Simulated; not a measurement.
Computed results, one entry a study.

**Cu (fcc) as a reference phase**

The structure is cubic, space group Fm-3m (No. 225). Conventional cell: a = 3.518 Å, b = 3.518 Å, c = 3.518 Å, α = 90.00°, β = 90.00°, γ = 90.00°. Cu has 12 Cu at 2.49 Å nearest.

```xyz
1
Lattice="0.0000 1.7592 1.7592 1.7592 0.0000 1.7592 1.7592 1.7592 0.0000" Properties=species:S:1:pos:R:3 pbc="T T T"
Cu    0.0000    0.0000    0.0000
```

```
method                           : plane-wave PAW DFT, LDA; relaxation of a reference phase for chemical potentials; PAW set soft_1
program                          : unnamed code
settings                         : cutoff 420 eV, 18×18×18 k-mesh, smearing width 0.05 eV, PAW set soft 1
cost                             : 1 run, 10 s in all on 2 threads of Arm Neoverse V2, shared host (the runs of this entry)
volume per atom, start and end   : 11.81 and 10.89 Å³
cell vectors at the end, lengths : 2.488, 2.488, 2.488 Å
```

The cell shrank by 7.8 % in volume. The energy per atom is on the program's own zero and has a meaning only in differences between runs alike.

[Logs are printed without paths, hosts, clocks, repeated set-up lines and the standing remarks that a program may print on its own settings, such as how far it seeks lower states.]

[Hosts, paths, dates, database ids (printed as entryN), source tags and the programs' standing remarks are cut or masked in the printed files.]
